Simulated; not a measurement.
# CeO2 (Fm-3m): G0W0 against the exchange fraction of its start, part 2 of 2

Wanted: the sensitivity of G0W0 for CeO2 (Fm-3m) to the exact-exchange fraction.

G0W0 on a series of starts, plane waves, PAW. Known limits of the many-body steps: not at the basis limit; f levels unsure; no spin polarisation; f levels unsure; no spin-orbit coupling.

So far. Step 5 (Start PBE with 35 % exact exchange): Against the run with 6×6×6 mesh, 164 empty bands, screening to 150 eV, PAW set soft_1 files on PBE with 20 % exact exchange, the gap moves by +0.54 eV, while the start moved by +1.64 eV.

In doubt: the elements are of a kind flagged for part-filled d or f shells, though by formal charges that shell is empty here, so the flag may not apply; masses and optical values from hybrid runs of this build are listed as unsure, which bears on the screening that GW takes from such a start.

**6. Start PBE with 75 % exact exchange**

This step: G0W0 on PBE with a share 0.75 of exact exchange, plane waves, PAW; PAW set soft_1.

The input, input.yaml:

```yaml
crystal:
  lattice:
    - [0.0, 2.70365, 2.70365]
    - [2.70365, 0.0, 2.70365]
    - [2.70365, 2.70365, 0.0]
  atoms:
    - { symbol: Ce, position: [0.0, 0.0, 0.0] }
    - { symbol: O, position: [0.25, 0.25, 0.25] }
    - { symbol: O, position: [0.75, 0.75, 0.75] }
kpoints:
  mp_grid: { grid: [6, 6, 6] }
hamiltonian:
  xc: { exchange: pbe, correlation: pbe, exx: { coeff: 0.75 } }
  pseudopotentials: { kind: paw, paw: { folder: soft_1 } }
scf:
  occupations: { method: fixed }
gw:
  n_empty_bands: 164
  ecut_chi: 150.0
  qp_bands: [v2, c2]
  qp_kpoints: band_edges
  screening: { model: contour_deformation }
```

The run is started by

```console
dft run input.yaml --threads 3 --pin off --max-ram 92160MiB --backend cuda --events-out ev --progress --plain --runs-dir out --devices 1 --max-vram 13GiB
```

Numbers of over 12 decimals in the logs are rounded to 6 here.

The log of the run:

```text
GPUs: using 1 of 1 available (devices: 1).
[...]
GPU FFT provider: cuFFT
GPU libraries: cuBLAS 13.8.2, cuFFT 12.4.0, cuSOLVER 12.3.4
Crystal: 3 atoms, lattice volume = 39.526 Å³
Basis set: ecut = 420 eV, 749 PW (Γ)
Bands: 16, of which v1, the nominal top of the filled ones, is band 12 counted from 1 (11 counted from 0)
Symmetry: 48 space group operations
[...]
k-points: 16 of 216
[...]
2    13     18.0695   -20.4427    -6.2403   -25.1183  0.8308    16.5201    16.5049  root
     2    14     18.3231   -21.4225    -6.6288   -26.3746  0.8231    16.6654    16.6465  root
[...]
15    11      5.8535   -25.6432     3.1928   -25.3263  0.8490     8.6982     8.7294  root
    15    12      6.2985   -26.2145     3.0666   -26.0003  0.8498     9.1218     9.1509  root
    15    13     17.7709   -18.1030    -5.7453   -22.3813  0.8423    16.3159    16.3040  root
    15    14     18.2288   -21.3633    -6.5981   -26.3035  0.8240    16.5892    16.5709  root
[key lines of the parts left out:]
Free energy (F): -7723.695279 eV
Fermi energy:    6.746441 eV
```

The job ended after 49 s (1 × NVIDIA H100 80GB HBM3 (shared by 6 runs) with 3 threads of AMD EPYC 7R13 (Zen 3), shared host; peak memory 1.4 GiB; 60 s of CPU time).

This step gave:

```
bands summed                                 : 176
RPA ε∞ on this mesh (eigenvalues)            : 2.835, 2.835, 2.835
plane waves in the screening matrix          : 169
G0W0 gap on the mesh                         : 6.599 eV
k of the valence top                         : 0, 0.1667, -0.1667
k of the conduction bottom                   : 0, 0, -0.5
starting gap on the mesh                     : 10.89 eV
least direct G0W0 gap on the computed points : 6.742 eV
```

Against the run with 6×6×6 mesh, 164 empty bands, screening to 150 eV, PAW set soft_1 files on PBE with 35 % exact exchange, the gap moves by +1.25 eV, while the start moved by +5.28 eV.

**7. Start PBE with 90 % exact exchange**

This step: G0W0 on PBE with a share 0.9 of exact exchange, plane waves, PAW; PAW set soft_1.

Edit input.yaml of step 6 so:

```diff
@@ -12,3 +12,3 @@
 hamiltonian:
-  xc: { exchange: pbe, correlation: pbe, exx: { coeff: 0.75 } }
+  xc: { exchange: pbe, correlation: pbe, exx: { coeff: 0.9 } }
   pseudopotentials: { kind: paw, paw: { folder: soft_1 } }
```

The log of the run:

```text
GPUs: using 1 of 1 available (devices: 1).
[...]
GPU FFT provider: cuFFT
GPU libraries: cuBLAS 13.8.2, cuFFT 12.4.0, cuSOLVER 12.3.4
Crystal: 3 atoms, lattice volume = 39.526 Å³
Basis set: ecut = 420 eV, 749 PW (Γ)
Bands: 16, of which v1, the nominal top of the filled ones, is band 12 counted from 1 (11 counted from 0)
Symmetry: 48 space group operations
[...]
k-points: 16 of 216
[...]
1    13     19.7136   -15.1838    -4.9641   -17.8133  0.8731    17.3990    17.3790  root
     1    14     19.7136   -15.1838    -4.9641   -17.8133  0.8731    17.3990    17.3790  root
[...]
15    11      4.8888   -25.7034     2.9945   -26.4133  0.8639     8.5518     8.5932  root
    15    12      5.4145   -26.1976     2.9273   -26.9221  0.8648     9.0278     9.0663  root
    15    13     18.8806   -14.6788    -4.6005   -17.1904  0.8775    16.8064    16.7918  root
    15    14     19.6877   -20.7967    -5.8942   -23.8492  0.8531    16.8826    16.8460  root
[key lines of the parts left out:]
Free energy (F): -7725.791637 eV
Fermi energy:    5.839358 eV
```

Run time: 47 s. Hardware: 1 × NVIDIA H100 80GB HBM3 (shared by 6 runs) with 3 threads; peak memory 1.4 GiB; 62 s of CPU time.

This step gave:

```yaml
bands_summed: 176
rpa_eps_infinity_on_this_mesh_eigenvalues: 2.603, 2.603, 2.603
plane_waves_in_the_screening_matrix: 169
g0w0_gap_on_the_mesh: 7.036 eV
k_of_the_valence_top: 0, 0.1667, -0.1667
k_of_the_conduction_bottom: 0, 0, -0.5
starting_gap_on_the_mesh: 12.83 eV
least_direct_g0w0_gap_on_the_computed_points: 7.336 eV
```

Against the run with 6×6×6 mesh, 164 empty bands, screening to 150 eV, PAW set soft_1 files on PBE with 75 % exact exchange, the gap moves by +0.44 eV, while the start moved by +1.94 eV.

**8. Start Hartree-Fock**

This step: G0W0 on Hartree-Fock, plane waves, PAW; PAW set soft_1.

Edit input.yaml of step 7 so:

```diff
@@ -12,3 +12,3 @@
 hamiltonian:
-  xc: { exchange: pbe, correlation: pbe, exx: { coeff: 0.9 } }
+  xc: hf
   pseudopotentials: { kind: paw, paw: { folder: soft_1 } }
```

The log of the run:

```text
GPUs: using 1 of 1 available (devices: 1).
[...]
GPU FFT provider: cuFFT
GPU libraries: cuBLAS 13.8.2, cuFFT 12.4.0, cuSOLVER 12.3.4
Crystal: 3 atoms, lattice volume = 39.526 Å³
Basis set: ecut = 420 eV, 749 PW (Γ)
Bands: 16, of which v1, the nominal top of the filled ones, is band 12 counted from 1 (11 counted from 0)
Symmetry: 48 space group operations
[...]
k-points: 16 of 216
[...]
1    13     21.9830   -10.7899    -3.8651   -10.7951  0.8984    18.1579    18.1232  root
     1    14     21.9830   -10.7899    -3.8651   -10.7951  0.8984    18.1579    18.1232  root
[...]
15    11      5.7775   -25.8456     3.0368   -25.8400  0.8732     8.7836     8.8086  root
    15    12      6.3292   -26.2854     2.9962   -26.2756  0.8741     9.2921     9.3155  root
    15    13     21.1629   -12.3022    -3.7943   -12.3054  0.8956    17.4055    17.3718  root
    15    14     22.3858   -20.3770    -5.2772   -20.3783  0.8698    17.2042    17.1100  root
[key lines of the parts left out:]
Free energy (F): -7624.557054 eV
Fermi energy:    6.733304 eV
```

It took 52 s on 1 × NVIDIA H100 80GB HBM3 (shared by 6 runs) with 3 threads; peak memory 1.4 GiB; 67 s of CPU time.

Numbers from this step:

```yaml
bands_summed: 176
rpa_eps_infinity_on_this_mesh_eigenvalues: 2.442, 2.442, 2.442
plane_waves_in_the_screening_matrix: 169
g0w0_gap_on_the_mesh: 7.174 eV
k_of_the_valence_top: 0, 0.1667, -0.1667
k_of_the_conduction_bottom: 0, 0, -0.5
starting_gap_on_the_mesh: 14.20 eV
least_direct_g0w0_gap_on_the_computed_points: 7.484 eV
```

Against the run with 6×6×6 mesh, 164 empty bands, screening to 150 eV, PAW set soft_1 files on PBE with 90 % exact exchange, the gap moves by +0.14 eV, while the start moved by +1.36 eV.

**9. The series**

All with 6×6×6 mesh, 164 empty bands, screening to 150 eV, PAW set soft_1 files. The hybrids mix exact exchange into PBE; the row at zero is PBE, and that at one is Hartree-Fock, without correlation. Times are wall times on 1 × NVIDIA H100 80GB HBM3 (shared by 6 runs) with 3 threads of AMD EPYC 7R13 (Zen 3), shared host, good to a factor of about two.

| exact-exchange fraction | starting gap (eV) | G0W0 gap (eV) | shift (eV) | mean RPA ε∞ | time |
| --- | --- | --- | --- | --- | --- |
| 0 | 2.08 | 3.86 | +1.78 | 7.61 | 16 s |
| 0.15 | 3.46 | 4.61 | +1.15 | 5.40 | 34 s |
| 0.2 | 3.97 | 4.81 | +0.84 | 4.95 | 49 s |
| 0.35 | 5.61 | 5.35 | −0.26 | 4.01 | 63 s |
| 0.75 | 10.89 | 6.60 | −4.30 | 2.84 | 49 s |
| 0.9 | 12.83 | 7.04 | −5.80 | 2.60 | 47 s |
| 1 | 14.20 | 7.17 | −7.02 | 2.44 | 52 s |

How the two edges are built up, in eV (the quasiparticle level is the starting level plus Σx plus Σc less Vxc):

| run | edge | start | Σx | Σc | Vxc | Z | QP |
| --- | --- | --- | --- | --- | --- | --- | --- |
| PBE | valence top | 10.62 | -26.31 | 3.27 | -23.22 | 0.68 | 10.79 |
| PBE | conduction bottom | 12.81 | -23.20 | -11.62 | -36.65 | 0.58 | 14.65 |
| Hartree-Fock | valence top | 6.73 | -26.28 | 2.94 | -26.28 | 0.88 | 9.67 |
| Hartree-Fock | conduction bottom | 21.56 | -16.62 | -4.72 | -16.62 | 0.88 | 16.84 |

For a hybrid start, Vxc holds its share of exact exchange. Where G0W0 reorders the edges (PBE and Hartree-Fock), the two states listed lie further apart at the start than the starting gap.

**10. Results**

```json
{
  "PBE": "start 2.08 eV, G0W0 3.86 eV",
  "PBE with 15 % exact exchange": "start 3.46 eV, G0W0 4.61 eV",
  "PBE with 20 % exact exchange": "start 3.97 eV, G0W0 4.81 eV",
  "PBE with 35 % exact exchange": "start 5.61 eV, G0W0 5.35 eV",
  "PBE with 75 % exact exchange": "start 10.89 eV, G0W0 6.60 eV",
  "PBE with 90 % exact exchange": "start 12.83 eV, G0W0 7.04 eV",
  "Hartree-Fock": "start 14.20 eV, G0W0 7.17 eV",
  "known limits": "not at the basis limit; f levels unsure; no spin polarisation; f levels unsure; no spin-orbit coupling"
}
```

What this shows: From 0 to 1 the starting gap changes by +12.11 eV and the G0W0 gap by +3.32 eV, while the mean ε∞ goes from 7.61 to 2.44. The correction changes sign near 0.31, where start and G0W0 agree at about 5.22 eV; one over ε∞ there is 0.24. Against experiment, by G0W0@PBE: the gap of 3.86 eV lies +0.81 eV from the measured 3.05 ± 0.22 eV (indirect, on TiN, 2017); the direct gap of 3.95 eV lies +0.41 eV from the measured 3.54 ± 0.63 eV (direct, on Si, 2017); the gap of 3.86 eV lies +0.61 eV from the measured 3.25 ± 0.05 eV (optical, 2023); the direct gap of 3.95 eV lies +0.32 eV from the measured 3.63 ± 0.18 eV (direct, on TiN, 2017); the direct gap of 3.95 eV lies +0.68 eV from the measured 3.27 eV (direct, 2024). An exciton line or allowed optical edge lies below the quasiparticle gap by the binding energy; a forbidden edge can push the onset above it. The fundamental gap at the top of the series is 7.17 eV. These are gaps on a coarse mesh. The calculation has static nuclei and no excitons; a measured gap holds zero-point and thermal motion, which mostly lowers it. Bands and cutoff are finite, so the gap is not at the basis limit. The miss can reach some tenths of an eV and take either sign; the mesh is an error of its own. Empty 4f levels lie among the conduction bands. Their place in the start is unsure; it enters the screening, and the edge itself where they lie low. The runs have no spin polarisation. For a closed low-spin shell that is the natural state; where a d or f shell is open it is a constraint, and the gap is then not the crystal's own. The compound holds f electrons or empty f levels, where one-shot G0W0 is unsure. The many-body steps are scalar-relativistic: spin-orbit coupling is not in them. The program marks a band-edge row as in doubt, so the gap is less sure than its digits.

[Paths, hosts, dates, memory and timing lines, banners, echoed tables and standing remarks are left out of the program output.]

[Logs are printed without paths, hosts, clocks, repeated set-up lines and the standing remarks that a program may print on its own settings, such as how far it seeks lower states.]

[Runs of the session that timed out or met a known fault of the program may be left out.]

[Cells called generated may have been cut or substituted from an entry of the Crystallography Open Database or the Materials Project.]

[Hosts, paths, dates, database ids (printed as entryN), source tags and the programs' standing remarks are cut or masked in the printed files.]
